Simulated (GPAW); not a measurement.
## A GW chain in GPAW: Ca2Ge (Fm-3m)

Aim: the G0W0 gap of Ca2Ge (Fm-3m) on LDA, step by step.

Main program and level: GPAW 26.7.0; LDA and many-body steps on it, plane waves.

Report form: the programs' logs are mostly left out.

## (1) Starting point

It takes space group Fm-3m (No. 225, cubic). The conventional cell has a = 7.187 Å, b = 7.187 Å, c = 7.187 Å, α = 90.00°, β = 90.00°, γ = 90.00°. Nearest to Ca lie 4 Ge at 3.11 Å. Ge has 8 Ca at 3.11 Å nearest. Farther neighbours are not listed.

The cell and positions are those that the Materials Project relaxed with its own functionals (PBE, PBE+U or r2SCAN), kept fixed.

## (2) Ground state

This step: GPAW 26.7.0; DFT, LDA, plane waves, PAW.

The ground-state density comes first.

run.py

```python
import json
import numpy as np
from gpaw.mpi import world
from ase import Atoms
from gpaw import GPAW, PW, FermiDirac

atoms = Atoms(['Ca', 'Ca', 'Ge'],
    cell=[[0.0000000000, 3.5937053300, 3.5937053300],
      [3.5937053300, 0.0000000000, 3.5937053300],
      [3.5937053300, 3.5937053300, 0.0000000000]],
    scaled_positions=[[0.7500000000, 0.7500000000, 0.7500000000],
      [0.2500000000, 0.2500000000, 0.2500000000],
      [0.0000000000, 0.0000000000, 0.0000000000]],
    pbc=(True, True, True))
calc = GPAW(mode=PW(450),
    xc='LDA',
    kpts={'size': (6, 6, 6), 'gamma': True},
    occupations=FermiDirac(0.001),
    nbands=-7,
    convergence={'density': 1e-6, 'bands': -3},
    maxiter=100,
    txt='gs.txt')
atoms.calc = calc
res = {'energy': atoms.get_potential_energy()}
kpts = calc.get_ibz_k_points()
res['kpts'] = kpts
res['eigenvalues'] = [calc.get_eigenvalues(kpt=k) for k in range(len(kpts))]
res['n_electrons'] = calc.get_number_of_electrons()
calc.write('gs.gpw')

if world.rank == 0:
    with open('result.json', 'w') as f:
        json.dump(res, f, default=lambda x: x.tolist())
```

Launch:

```bash
$ mpirun -n 4 gpaw python run.py
```

The job ended after 7.5 s (4 MPI ranks of Arm Neoverse V2, shared host; peak memory 0.64 GiB).

This step gave:

```
total energy               : -11.72 eV
gap                        : 0.5484 eV
k of the valence top       : 0.5, 0.5, 0
k of the conduction bottom : 0.5, 0.5, 0
least direct gap           : 0.5484 eV
```

The gap is direct, at (0.500, 0.500, 0.000).

## (3) Empty states on the mesh, 4×4×4 mesh, 322 bands

The sums over transitions need many empty states on a uniform mesh; this step solves for them.

run.py

```python
import json
import numpy as np
from gpaw.mpi import world
from gpaw import GPAW

calc = GPAW('gs.gpw').fixed_density(kpts={'size': (4, 4, 4), 'gamma': True},
    parallel={'domain': 1, 'band': 1},
    txt='nscf.txt')
calc.diagonalize_full_hamiltonian(nbands=322)
calc.write('full.gpw', mode='all')
res = {}
kpts = calc.get_ibz_k_points()
res['kpts'] = kpts
res['eigenvalues'] = [calc.get_eigenvalues(kpt=k) for k in range(len(kpts))]
res['n_electrons'] = calc.get_number_of_electrons()

if world.rank == 0:
    with open('result.json', 'w') as f:
        json.dump(res, f, default=lambda x: x.tolist())
```

Launch:

```bash
$ mpirun -n 4 gpaw python run.py
```

Run time: 20 s. Hardware: 4 MPI ranks; peak memory 1.9 GiB; 80 s of CPU time.

This step gave:

```yaml
gap: 0.5484 eV
k_of_the_valence_top: 0.5, 0.5, 0
k_of_the_conduction_bottom: 0.5, 0.5, 0
least_direct_gap: 0.5484 eV
k_points_computed: 8
lowest_point_of_the_top_converged_band_above_the_valence_top: 118.9296 eV
```

On this mesh the gap is 0.548 eV.

## (4) Screening and self-energy, 4×4×4 mesh, 145 bands, screening to 78 eV

G0W0 replaces the xc potential by the self-energy, built once from these orbitals. Only a window of levels is corrected, while the sums run over the empty bands that the input names.

This step: G0W0 on LDA, plane waves, PAW.

run.py

```python
import json
import numpy as np
from gpaw.mpi import world
from gpaw.response.g0w0 import G0W0

gw = G0W0('full.gpw',
    filename='gw',
    kpts=[0, 5],
    bands=(10, 14),
    ecut=78,
    nbands=145,
    integrate_gamma='WS',
    ppa=True)
gw.calculate()
res = {mode: {k: v for k, v in r.items() if k != 'sigma_eskwn'}
       for mode, r in gw.all_results.items()}

if world.rank == 0:
    with open('result.json', 'w') as f:
        json.dump(res, f, default=lambda x: x.tolist())
```

Launch:

```bash
$ mpirun -n 4 gpaw python run.py
```

It took 33 s on 4 MPI ranks; peak memory 1.2 GiB.

Numbers from this step:

- G0W0 gap on the points computed: 1.045 eV
- least direct G0W0 gap on the computed points: 1.045 eV
- Z at the valence top: 0.7581
- Z at the conduction bottom: 0.7727
- starting gap on the mesh: 0.5484 eV
- k of the valence top: 0.5, 0.5, 0
- k of the conduction bottom: 0.5, 0.5, 0

The gap on the mesh goes from 0.55 eV to 1.04 eV, a correction of +0.50 eV.

Limits: finite bands, cutoff and mesh; no spin-orbit coupling; coarse k mesh. v1 is the top filled band, c1 the lowest empty one. The levels before and after the correction (eV, zero at the valence-band top of each column):

```csv
,conduction bottom,valence top
Kohn-Sham,0.55,0.00
G0W0,1.04,0.00
```

```csv
,level,energy (eV)
Kohn-Sham,(0.5 0.5 0) v2-v1,0.000
Kohn-Sham,(0.5 0.5 0) c1,0.548
Kohn-Sham,(0.5 0.5 0) c2,1.654
G0W0,(0.5 0.5 0) v2-v1,0.000
G0W0,(0.5 0.5 0) c1,1.045
G0W0,(0.5 0.5 0) c2,2.636
```

## (5) Where the time went

Times are wall times on 4 MPI ranks of Arm Neoverse V2, shared host, good to a factor of about two.

```csv
step,time,share,memory (GiB)
ground state,7.5 s,12 %,0.64
empty states on the mesh,20 s,33 %,1.9
screening and self-energy,33 s,55 %,1.2
```

## (6) What came out

```
LDA gap              : 0.55 eV, direct
G0W0 gap on the mesh : 1.04 eV
GW settings          : 4×4×4 mesh, 145 bands, screening to 78 eV, Godby-Needs plasmon pole
known limits         : not at the basis limit; no spin-orbit coupling; coarse k mesh
```

In words: G0W0 moves the gap on the mesh from 0.55 eV to 1.04 eV (+0.50 eV), with Z of 0.76 and 0.77 at the edges. Only 2 of the mesh's irreducible points were corrected, so a valley elsewhere could overtake. The dearest step here is «screening and self-energy». Bands and cutoff are finite, so the gap is not at the basis limit. The miss can reach some tenths of an eV and take either sign; the mesh is an error of its own. These stock PAW sets were not made for GW; the filled d or f shell of Ge lies in the frozen core, which bears on start and correction. In the G0W0 run levels were corrected at 2 k points alone, so a gap called «on the mesh» is the least over those, and an edge elsewhere would be missed. The 4×4×4 mesh is coarse for this cell, which bears on the long-range parts of exchange and screening. The many-body steps are scalar-relativistic: spin-orbit coupling is not in them.

[Paths, hosts, dates, memory and timing lines, banners, echoed tables and standing remarks are left out of the program output.]

[Logs are printed without paths, hosts, clocks, repeated set-up lines and the standing remarks that a program may print on its own settings, such as how far it seeks lower states.]

[Runs of the session that timed out or met a known fault of the program may be left out.]

[Hosts, paths, dates, database ids (printed as entryN), source tags and the programs' standing remarks are cut or masked in the printed files.]
